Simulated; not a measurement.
# RaF2: band edges against volume, part 2 of 3

Wanted: the band edges of RaF2 over a range of volumes.

DFT PBEsol, scalar-relativistic, plane waves, PAW.

So far, gap (eV): step 3 (effective masses) 5.94.

The database entry behind the starting cell is an old determination (1936), so it need not match the best structure at ambient conditions.

### Step 5. Bands over the whole zone, V/V0 1.05

Transport needs the bands over the whole zone. They are solved at fixed density on 12×12×12 points, with empty bands.

The input, input.yaml:

```yaml
crystal:
  lattice:
    - [0.0, 3.2362060001, 3.2362060001]
    - [3.2362060001, 0.0, 3.2362060001]
    - [3.2362060001, 3.2362060001, 0.0]
  atoms:
    - { symbol: Ra, position: [0.0, 0.0, 0.0] }
    - { symbol: F, position: [0.25, 0.25, 0.25] }
    - { symbol: F, position: [0.75, 0.75, 0.75] }
kpoints:
  mp_grid: { grid: [6, 6, 6] }
  band_path:
    path:
      - [[0.0, 0.0, 0.0], [0.5, 0.0, 0.5], [0.625, 0.25, 0.625]]
      - [[0.375, 0.375, 0.75], [0.0, 0.0, 0.0], [0.5, 0.5, 0.5], [0.5, 0.25, 0.75], [0.5, 0.0, 0.5]]
    npoints: 8
hamiltonian:
  xc: pbesol
scf:
  occupations: { method: gaussian, width: 0.01 }
  n_extra_bands: 9
output:
  eigenvalues: true
  boltztrap: { nscf_kmesh: [12, 12, 12] }
checkpoint:
  read: start.run
  write: ck
  compress: false
  write_wavefunctions: false
  write_every: 100000
```

On the command line:

```console
> dft run input.yaml --threads 4 --pin off --max-ram 9216MiB --backend cpu --events-out ev --progress --plain --runs-dir out
```

Numbers of over 12 decimals in the logs are rounded to 6 here.

What it wrote:

```text
[...]
Crystal: 3 atoms, lattice volume = 67.786 Å³
Basis set: ecut = 540 eV, 1917 PW (Γ)
Bands: 26, of which v1, the nominal top of the filled ones, is band 17 counted from 1 (16 counted from 0)
Symmetry: 48 space group operations
[...]
k-points: 16 of 216
[...]
SCF iter   3: F=-16791.998664 eV  HF=-16791.998664 eV  |F-HF|=6.18e-11  |Δ(HF+E_count)|=  3.89e-10  Δρ=7.42e-7  dr2=3.77e-10  ethr=5.74e-12  ⟨swp⟩=1.0  Hψ=1072  notcnv=0
SCF 1 converged in 3 iterations: F = -16791.998664 eV  dr2 = 3.77e-10
[...]
SCF converged after 3 iterations
Free energy (F): -16791.998664 eV
[...]
Internal energy: -16791.998664 eV  (E = F + TS)
E sigma→0 (E₀):  -16791.998664 eV
Fermi energy:    7.020805 eV
[...]
--- Band table (eV; the first three rows and the last of 16) ---
  k-point 0: bands = [... 13 lower, 2.8217, 4.0160, 4.0160, 4.0160, 9.9246, 13.6835, 13.6835, 15.6010, ... 5 higher]
  k-point 1: bands = [... 13 lower, 3.0781, 3.8305, 4.0027, 4.0027, 10.5694, 13.5935, 13.5935, 15.2139, ... 5 higher]
  k-point 2: bands = [... 13 lower, 3.5048, 3.6321, 3.9998, 3.9998, 11.8569, 13.5006, 13.5006, 14.1984, ... 5 higher]
  k-point 15: bands = [... 13 lower, 3.8153, 3.8290, 3.8728, 3.9163, 11.4610, 13.5905, 14.3629, 14.7930, ... 5 higher]
```

It took 2.5 s on 4 threads of Arm Neoverse V2, shared host; peak memory 0.43 GiB.

This step gave:

```yaml
free_energy: -16791.9987 eV
```

Electronic bands along the path, in eV, zero at the Fermi level of the run; v1 is the highest filled band, c1 the lowest empty one:

```
    point     v4     v3     v2     v1    c1    c2    c3    c4
        Γ  -4.20  -3.00  -3.00  -3.00  2.90  6.66  6.66  8.58
  halfway  -3.73  -3.70  -2.93  -2.93  4.48  5.97  7.25  7.31
        X  -3.25  -3.12  -3.05  -3.05  4.26  6.15  8.42  9.47
  halfway  -3.19  -3.13  -3.10  -3.06  4.32  6.26  7.94  8.65
        U  -3.25  -3.17  -3.09  -3.06  4.52  6.48  7.28  7.92
jump to K  -3.25  -3.17  -3.09  -3.06  4.52  6.48  7.28  7.92
  halfway  -3.60  -3.54  -3.10  -2.90  4.64  6.35  6.40  7.63
        Γ  -4.20  -3.00  -3.00  -3.00  2.90  6.66  6.66  8.58
  halfway  -3.69  -3.34  -3.02  -3.02  4.19  6.51  6.51  7.75
        L  -3.60  -3.16  -3.01  -3.01  5.73  6.21  6.46  6.46
  halfway  -3.58  -3.17  -3.05  -2.96  4.98  6.35  6.78  7.37
        W  -3.21  -3.16  -3.16  -3.16  4.51  7.08  7.08  7.08
  halfway  -3.22  -3.14  -3.14  -3.08  4.37  6.39  7.63  8.18
        X  -3.25  -3.12  -3.05  -3.05  4.26  6.15  8.42  9.47
```

The electronic bands as a text plot (rows in eV, shown from -4.3 to 6.5 only):

```
    6.2 |  +++  ++ +++++++  +++++++             ++   ++      ++++
    5.8 |     ++                                 ++++
    5.3 |                                      ++   ++
    4.9 |                  +++++             ++       ++
    4.4 |     +++++++++++++     +                       +++++++++
    4.0 |    +                   ++         +
    3.5 |  ++                      ++      +
    3.1 |++                          ++++++
    2.6 |
    2.2 |
    1.7 |
    1.3 |
    0.9 |
    0.4 |
    0.0 |
   -0.5 |
   -0.9 |
   -1.4 |
   -1.8 |
   -2.3 |
   -2.7 |    ******        ********                  **
   -3.2 |****     ***********************************************
   -3.6 |    ******        ********         ************
   -4.1 |*****  ************    *****************     ***********
         Γ           X  U|K            Γ         L        W     X
```

On this path the gap is indirect, 5.78 eV, with the valence top between K and Γ and the conduction bottom at Γ. The least direct gap is 5.91 eV.

### Step 6. Effective masses, V/V0 1.05

input.yaml, the sections that differ from step 5:

```yaml
kpoints:
  mp_grid: { grid: [6, 6, 6] }
output:
  eigenvalues: true
  eigenstates:
    kpoints:
      - [0.0, 0.0, 0.0]
      - [0.0, 0.004120465, 0.004120465]
      - [0.004120465, 0.0, 0.004120465]
      - [0.004120465, 0.004120465, 0.0]
      - [0.002913609, 0.002913609, 0.005827218]
      - [-0.002913609, 0.002913609, 0.0]
      - [0.002913609, 0.005827218, 0.002913609]
      - [-0.002913609, 0.0, 0.002913609]
      [... 98 more points cut here ...]
# crystal, hamiltonian, scf, checkpoint: as in step 5
```

What it wrote:

```text
[...]
Crystal: 3 atoms, lattice volume = 67.786 Å³
Basis set: ecut = 540 eV, 1917 PW (Γ)
Bands: 26, of which v1, the nominal top of the filled ones, is band 17 counted from 1 (16 counted from 0)
Symmetry: 48 space group operations
[...]
k-points: 16 of 216
[...]
--- Band table (eV; the first three rows and the last of 16) ---
  k-point 0: bands = [... 13 lower, 2.8217, 4.0160, 4.0160, 4.0160, 9.9246, 13.6835, 13.6835, 15.6010, ... 5 higher]
  k-point 1: bands = [... 13 lower, 3.0781, 3.8305, 4.0027, 4.0027, 10.5694, 13.5935, 13.5935, 15.2139, ... 5 higher]
  k-point 2: bands = [... 13 lower, 3.5048, 3.6321, 3.9998, 3.9998, 11.8569, 13.5006, 13.5006, 14.1984, ... 5 higher]
  k-point 15: bands = [... 13 lower, 3.8153, 3.8290, 3.8728, 3.9163, 11.4610, 13.5905, 14.3629, 14.7930, ... 5 higher]
[key lines of the parts left out:]
SCF converged after 3 iterations
Free energy (F): -16791.998664 eV
Fermi energy:    7.020805 eV
```

Wall time 2.5 s (4 threads); peak memory 0.46 GiB; 9.3 s of CPU time.

Principal masses from central differences at 0.008 and 0.03 1/Å; none where several bands meet, where no mass tensor could be fitted or where the gap at the point is too small for a parabola. Band extrema:

```
      band     point  k1      k2       k3  valleys in the zone  degeneracy  E - E_VBM (eV)  direct gap there (eV)  m1 (m_e)  m2 (m_e)  m3 (m_e)  DOS mass of one valley (m_e)  conductivity mass (m_e)  non-parabolicity (1/eV)
conduction         Γ   0       0        0                    1           1           5.777                  5.909     0.419     0.419     0.419                         0.419                    0.419                        -
   valence  Γ-K 0.64   0  0.2418  -0.2418                   12           1               0                   7.91      3.01      3.07      7.08                          4.03                     3.75                        -
```

At V/V0 = 1.05 the gap is 5.78 eV, from Γ–K at 0.64 to Γ, against 5.94 eV (Γ–K at 0.65 to Γ) at 1.

### Step 7. Another volume, V/V0 1.025

The next volume of the series.

The cell differs from the one that the last finished run ended in (a 4.577 → 4.540 Å, b 4.577 → 4.540 Å, c 4.577 → 4.540 Å).

The input, input.yaml:

```yaml
crystal:
  lattice:
    - [0.0, 3.2103152429, 3.2103152429]
    - [3.2103152429, 0.0, 3.2103152429]
    - [3.2103152429, 3.2103152429, 0.0]
  atoms:
    - { symbol: Ra, position: [0.0, 0.0, 0.0] }
    - { symbol: F, position: [0.25, 0.25, 0.25] }
    - { symbol: F, position: [0.75, 0.75, 0.75] }
kpoints:
  mp_grid: { grid: [6, 6, 6] }
hamiltonian:
  xc: pbesol
scf:
  occupations: { method: gaussian, width: 0.02 }
output:
  forces: true
  stress: true
  eigenvalues: true
```

What it wrote:

```text
[...]
Crystal: 3 atoms, lattice volume = 66.172 Å³
Basis set: ecut = 540 eV, 1917 PW (Γ), exchange–correlation on 80×80×80 points (8 copies of the dense FFT grid, shifted against one another)
Bands: 21, of which v1, the nominal top of the filled ones, is band 17 counted from 1 (16 counted from 0)
Symmetry: 48 space group operations
[...]
k-points: 16 of 216
[...]
--- Band table (eV; the first three rows and the last of 16) ---
  k-point 0: bands = [... 13 lower, 2.9984, 4.2477, 4.2477, 4.2477, 10.2572, 14.0228, 14.0228, 16.0350]
  k-point 1: bands = [... 13 lower, 3.2721, 4.0566, 4.2371, 4.2371, 10.9167, 13.9312, 13.9312, 15.6347]
  k-point 2: bands = [... 13 lower, 3.7148, 3.8670, 4.2431, 4.2431, 12.2196, 13.8403, 13.8403, 14.5652]
  k-point 15: bands = [... 13 lower, 4.0426, 4.0878, 4.0936, 4.1722, 11.7418, 13.9691, 14.7271, 15.2061]
[key lines of the parts left out:]
SCF converged after 9 iterations
Free energy (F): -16792.025709 eV
Fermi energy:    7.313227 eV
P = ⅓ Tr σ = -2.1621 GPa (-21.621 kbar)
```

The job ended after 0.85 s (4 threads; peak memory 0.44 GiB).

The run ends at a pressure of -2.16 GPa.

### Step 8. Band mesh and path, V/V0 1.025

input.yaml, the sections that differ from step 7:

```yaml
kpoints:
  mp_grid: { grid: [6, 6, 6] }
  band_path:
    path:
      - [[0.0, 0.0, 0.0], [0.5, 0.0, 0.5], [0.625, 0.25, 0.625]]
      - [[0.375, 0.375, 0.75], [0.0, 0.0, 0.0], [0.5, 0.5, 0.5], [0.5, 0.25, 0.75], [0.5, 0.0, 0.5]]
    npoints: 8
scf:
  occupations: { method: gaussian, width: 0.01 }
  n_extra_bands: 9
output:
  eigenvalues: true
  boltztrap: { nscf_kmesh: [12, 12, 12] }
checkpoint:
  read: start.run
  write: ck
  compress: false
  write_wavefunctions: false
  write_every: 100000
# crystal, hamiltonian: as in step 7
```

What it wrote:

```text
[...]
Crystal: 3 atoms, lattice volume = 66.172 Å³
Basis set: ecut = 540 eV, 1917 PW (Γ)
Bands: 26, of which v1, the nominal top of the filled ones, is band 17 counted from 1 (16 counted from 0)
Symmetry: 48 space group operations
[...]
k-points: 16 of 216
[...]
--- Band table (eV; the first three rows and the last of 16) ---
  k-point 0: bands = [... 13 lower, 2.9985, 4.2478, 4.2478, 4.2478, 10.2573, 14.0229, 14.0229, 16.0350, ... 5 higher]
  k-point 1: bands = [... 13 lower, 3.2722, 4.0567, 4.2372, 4.2372, 10.9168, 13.9313, 13.9313, 15.6347, ... 5 higher]
  k-point 2: bands = [... 13 lower, 3.7149, 3.8671, 4.2432, 4.2432, 12.2196, 13.8403, 13.8403, 14.5652, ... 5 higher]
  k-point 15: bands = [... 13 lower, 4.0427, 4.0879, 4.0937, 4.1723, 11.7419, 13.9691, 14.7271, 15.2062, ... 5 higher]
[key lines of the parts left out:]
SCF converged after 3 iterations
Free energy (F): -16792.025774 eV
Fermi energy:    7.313229 eV
```

Wall time 2.5 s (4 threads); peak memory 0.43 GiB.

Electronic bands along the path, in eV, zero at the Fermi level of the run; v1 is the highest filled band, c1 the lowest empty one:

```
    point     v4     v3     v2     v1    c1    c2    c3    c4
        Γ  -4.32  -3.06  -3.06  -3.06  2.94  6.71  6.71  8.72
  halfway  -3.82  -3.80  -2.98  -2.98  4.53  6.03  7.31  7.41
        X  -3.33  -3.20  -3.07  -3.07  4.25  6.22  8.53  9.54
  halfway  -3.27  -3.21  -3.13  -3.08  4.31  6.34  8.03  8.80
        U  -3.28  -3.24  -3.12  -3.11  4.51  6.57  7.34  8.05
jump to K  -3.28  -3.24  -3.12  -3.11  4.51  6.57  7.34  8.05
  halfway  -3.69  -3.61  -3.16  -2.94  4.70  6.39  6.45  7.75
        Γ  -4.32  -3.06  -3.06  -3.06  2.94  6.71  6.71  8.72
  halfway  -3.77  -3.41  -3.08  -3.08  4.25  6.56  6.56  7.86
        L  -3.68  -3.20  -3.05  -3.05  5.83  6.23  6.51  6.51
  halfway  -3.66  -3.22  -3.09  -3.01  4.98  6.45  6.83  7.47
        W  -3.28  -3.24  -3.21  -3.21  4.50  7.15  7.18  7.18
  halfway  -3.30  -3.21  -3.17  -3.11  4.36  6.47  7.71  8.31
        X  -3.33  -3.20  -3.07  -3.07  4.25  6.22  8.53  9.54
```

The electronic bands as a text plot (rows in eV, shown from -4.4 to 6.5 only):

```
    6.3 |  +++     +++++++    +++++             ++   ++      ++++
    5.8 |     ++                                 ++++
    5.4 |                                      ++   ++
    4.9 |                  ++++++            ++       ++
    4.5 |     +++++++++++++                 +           +++++++++
    4.0 |    +                   ++
    3.6 |  ++                      ++    +++
    3.1 |++                          ++++
    2.6 |
    2.2 |
    1.7 |
    1.3 |
    0.8 |
    0.4 |
   -0.1 |
   -0.5 |
   -1.0 |
   -1.5 |
   -1.9 |
   -2.4 |
   -2.8 |  **********      **********           ********
   -3.3 |****     ***********************************************
   -3.7 |    ******        ********         ************
   -4.2 |*****  ************    *****************      **********
         Γ           X  U|K            Γ         L        W     X
```

On this path the gap is indirect, 5.86 eV, with the valence top between K and Γ and the conduction bottom at Γ. The least direct gap is 6.01 eV.

### Step 9. Effective masses, V/V0 1.025

input.yaml, the sections that differ from step 8:

```yaml
kpoints:
  mp_grid: { grid: [6, 6, 6] }
output:
  eigenvalues: true
  eigenstates:
    kpoints:
      - [0.0, 0.0, 0.0]
      - [0.0, 0.0040875, 0.0040875]
      - [0.0040875, 0.0, 0.0040875]
      - [0.0040875, 0.0040875, 0.0]
      - [0.002890299, 0.002890299, 0.005780598]
      - [-0.002890299, 0.002890299, 0.0]
      - [0.002890299, 0.005780598, 0.002890299]
      - [-0.002890299, 0.0, 0.002890299]
      [... 98 more points cut here ...]
# crystal, hamiltonian, scf, checkpoint: as in step 8
```

What it wrote:

```text
[...]
Crystal: 3 atoms, lattice volume = 66.172 Å³
Basis set: ecut = 540 eV, 1917 PW (Γ)
Bands: 26, of which v1, the nominal top of the filled ones, is band 17 counted from 1 (16 counted from 0)
Symmetry: 48 space group operations
[...]
k-points: 16 of 216
[...]
--- Band table (eV; the first three rows and the last of 16) ---
  k-point 0: bands = [... 13 lower, 2.9985, 4.2478, 4.2478, 4.2478, 10.2573, 14.0229, 14.0229, 16.0350, ... 5 higher]
  k-point 1: bands = [... 13 lower, 3.2722, 4.0567, 4.2372, 4.2372, 10.9168, 13.9313, 13.9313, 15.6347, ... 5 higher]
  k-point 2: bands = [... 13 lower, 3.7149, 3.8671, 4.2432, 4.2432, 12.2196, 13.8403, 13.8403, 14.5652, ... 5 higher]
  k-point 15: bands = [... 13 lower, 4.0427, 4.0879, 4.0937, 4.1723, 11.7419, 13.9691, 14.7271, 15.2062, ... 5 higher]
[key lines of the parts left out:]
SCF converged after 3 iterations
Free energy (F): -16792.025774 eV
Fermi energy:    7.313229 eV
```

It took 2.4 s on 4 threads; peak memory 0.46 GiB; 9.1 s of CPU time.

Principal masses from central differences at 0.008 and 0.03 1/Å; none where several bands meet, where no mass tensor could be fitted or where the gap at the point is too small for a parabola. Band extrema:

```
      band     point  k1      k2       k3  valleys in the zone  degeneracy  E - E_VBM (eV)  direct gap there (eV)  m1 (m_e)  m2 (m_e)  m3 (m_e)  DOS mass of one valley (m_e)  conductivity mass (m_e)  non-parabolicity (1/eV)
conduction         Γ   0       0        0                    1           1           5.859                  6.009     0.408     0.408     0.408                         0.408                    0.408                        -
   valence  Γ-K 0.65   0  0.2431  -0.2431                   12           1               0                  7.979      2.73      3.02      7.27                          3.91                     3.59                        -
```

At V/V0 = 1.025 the gap is 5.86 eV, from Γ–K at 0.65 to Γ, against 5.78 eV (Γ–K at 0.64 to Γ) at 1.05.

### Step 10. Another volume, V/V0 0.975

The next volume of the series.

The cell differs from the one that the last finished run ended in (a 4.540 → 4.465 Å, b 4.540 → 4.465 Å, c 4.540 → 4.465 Å).

The input, input.yaml:

```yaml
crystal:
  lattice:
    - [0.0, 3.1572424324, 3.1572424324]
    - [3.1572424324, 0.0, 3.1572424324]
    - [3.1572424324, 3.1572424324, 0.0]
  atoms:
    - { symbol: Ra, position: [0.0, 0.0, 0.0] }
    - { symbol: F, position: [0.25, 0.25, 0.25] }
    - { symbol: F, position: [0.75, 0.75, 0.75] }
kpoints:
  mp_grid: { grid: [6, 6, 6] }
hamiltonian:
  xc: pbesol
scf:
  occupations: { method: gaussian, width: 0.02 }
output:
  forces: true
  stress: true
  eigenvalues: true
```

What it wrote:

```text
[...]
Crystal: 3 atoms, lattice volume = 62.944 Å³
Basis set: ecut = 540 eV, 1807 PW (Γ), exchange–correlation on 80×80×80 points (8 copies of the dense FFT grid, shifted against one another)
Bands: 21, of which v1, the nominal top of the filled ones, is band 17 counted from 1 (16 counted from 0)
Symmetry: 48 space group operations
[...]
k-points: 16 of 216
[...]
--- Band table (eV; the first three rows and the last of 16) ---
  k-point 0: bands = [... 13 lower, 3.3805, 4.7526, 4.7526, 4.7526, 10.9747, 14.7487, 14.7487, 16.9696]
  k-point 1: bands = [... 13 lower, 3.6942, 4.5500, 4.7488, 4.7488, 11.6652, 14.6540, 14.6540, 16.5388]
  k-point 2: bands = [... 13 lower, 4.1711, 4.3844, 4.7772, 4.7772, 12.9971, 14.5680, 14.5680, 15.3509]
  k-point 15: bands = [... 13 lower, 4.5395, 4.5532, 4.6805, 4.7375, 12.3433, 14.7845, 15.5060, 16.0929]
[key lines of the parts left out:]
SCF converged after 9 iterations
Free energy (F): -16792.044428 eV
Fermi energy:    7.949915 eV
P = ⅓ Tr σ = 0.4319 GPa (4.319 kbar)
```

Elapsed: 0.79 s, on 4 threads; peak memory 0.43 GiB.

The run ends at a pressure of 0.43 GPa.

### Step 11. Bands over the whole zone, V/V0 0.975

input.yaml, the sections that differ from step 10:

```yaml
kpoints:
  mp_grid: { grid: [6, 6, 6] }
  band_path:
    path:
      - [[0.0, 0.0, 0.0], [0.5, 0.0, 0.5], [0.625, 0.25, 0.625]]
      - [[0.375, 0.375, 0.75], [0.0, 0.0, 0.0], [0.5, 0.5, 0.5], [0.5, 0.25, 0.75], [0.5, 0.0, 0.5]]
    npoints: 8
scf:
  occupations: { method: gaussian, width: 0.01 }
  n_extra_bands: 9
output:
  eigenvalues: true
  boltztrap: { nscf_kmesh: [12, 12, 12] }
checkpoint:
  read: start.run
  write: ck
  compress: false
  write_wavefunctions: false
  write_every: 100000
# crystal, hamiltonian: as in step 10
```

What it wrote:

```text
[...]
Crystal: 3 atoms, lattice volume = 62.944 Å³
Basis set: ecut = 540 eV, 1807 PW (Γ)
Bands: 26, of which v1, the nominal top of the filled ones, is band 17 counted from 1 (16 counted from 0)
Symmetry: 48 space group operations
[...]
k-points: 16 of 216
[...]
--- Band table (eV; the first three rows and the last of 16) ---
  k-point 0: bands = [... 13 lower, 3.3806, 4.7527, 4.7527, 4.7527, 10.9747, 14.7487, 14.7487, 16.9696, ... 5 higher]
  k-point 1: bands = [... 13 lower, 3.6943, 4.5501, 4.7489, 4.7489, 11.6653, 14.6540, 14.6540, 16.5388, ... 5 higher]
  k-point 2: bands = [... 13 lower, 4.1712, 4.3845, 4.7773, 4.7773, 12.9972, 14.5680, 14.5680, 15.3509, ... 5 higher]
  k-point 15: bands = [... 13 lower, 4.5396, 4.5533, 4.6806, 4.7376, 12.3434, 14.7845, 15.5060, 16.0929, ... 5 higher]
[key lines of the parts left out:]
SCF converged after 3 iterations
Free energy (F): -16792.044483 eV
Fermi energy:    7.949910 eV
```

Run time: 2.4 s. Hardware: 4 threads; peak memory 0.42 GiB.

Electronic bands along the path, in eV, zero at the Fermi level of the run; v1 is the highest filled band, c1 the lowest empty one:

```
    point     v4     v3     v2     v1    c1    c2    c3    c4
        Γ  -4.57  -3.20  -3.20  -3.20  3.02  6.80  6.80  9.02
  halfway  -4.01  -4.01  -3.08  -3.08  4.63  6.16  7.42  7.63
        X  -3.51  -3.37  -3.11  -3.11  4.21  6.37  8.76  9.57
  halfway  -3.43  -3.38  -3.18  -3.13  4.28  6.50  8.20  9.12
        U  -3.41  -3.35  -3.24  -3.17  4.48  6.75  7.47  8.32
jump to K  -3.41  -3.35  -3.24  -3.17  4.48  6.75  7.47  8.32
  halfway  -3.88  -3.77  -3.27  -3.04  4.82  6.47  6.56  7.99
        Γ  -4.57  -3.20  -3.20  -3.20  3.02  6.80  6.80  9.02
  halfway  -3.96  -3.56  -3.19  -3.19  4.39  6.65  6.65  8.07
        L  -3.86  -3.30  -3.13  -3.13  6.03  6.26  6.61  6.61
  halfway  -3.83  -3.33  -3.17  -3.10  4.96  6.66  6.95  7.67
        W  -3.42  -3.33  -3.31  -3.31  4.47  7.28  7.39  7.39
  halfway  -3.45  -3.38  -3.21  -3.17  4.33  6.63  7.86  8.58
        X  -3.51  -3.37  -3.11  -3.11  4.21  6.37  8.76  9.57
```

The electronic bands as a text plot (rows in eV, shown from -4.7 to 6.6 only):

```
    6.4 |  +++++   ++++++     +++++            +++  ++        +++
    5.9 |                                       ++++
    5.4 |                                      +    ++
    5.0 |                   +++++            ++       ++
    4.5 |     +++++++  +++++                +           +++++++
    4.0 |    +       ++          ++        +                   ++
    3.6 |  ++                      ++    ++
    3.1 |++                          ++++
    2.6 |
    2.1 |
    1.7 |
    1.2 |
    0.7 |
    0.3 |
   -0.2 |
   -0.7 |
   -1.1 |
   -1.6 |
   -2.1 |
   -2.5 |
   -3.0 |************************************************   *****
   -3.5 | ***     ********************   ************************
   -4.0 |    *****         ********        *************
   -4.4 |*****  ************    *****************      **********
         Γ           X  U|K            Γ         L        W     X
```

On this path the gap is indirect, 6.03 eV, with the valence top between K and Γ and the conduction bottom at Γ. The least direct gap is 6.22 eV.

(Continued in part 3 of 3.)

[Launcher and loader lines and one remark on files are left out of these logs.]

[Logs are printed without paths, hosts, clocks, repeated set-up lines and the standing remarks that a program may print on its own settings, such as how far it seeks lower states.]

[Hosts, paths, dates, database ids (printed as entryN), source tags and the programs' standing remarks are cut or masked in the printed files.]
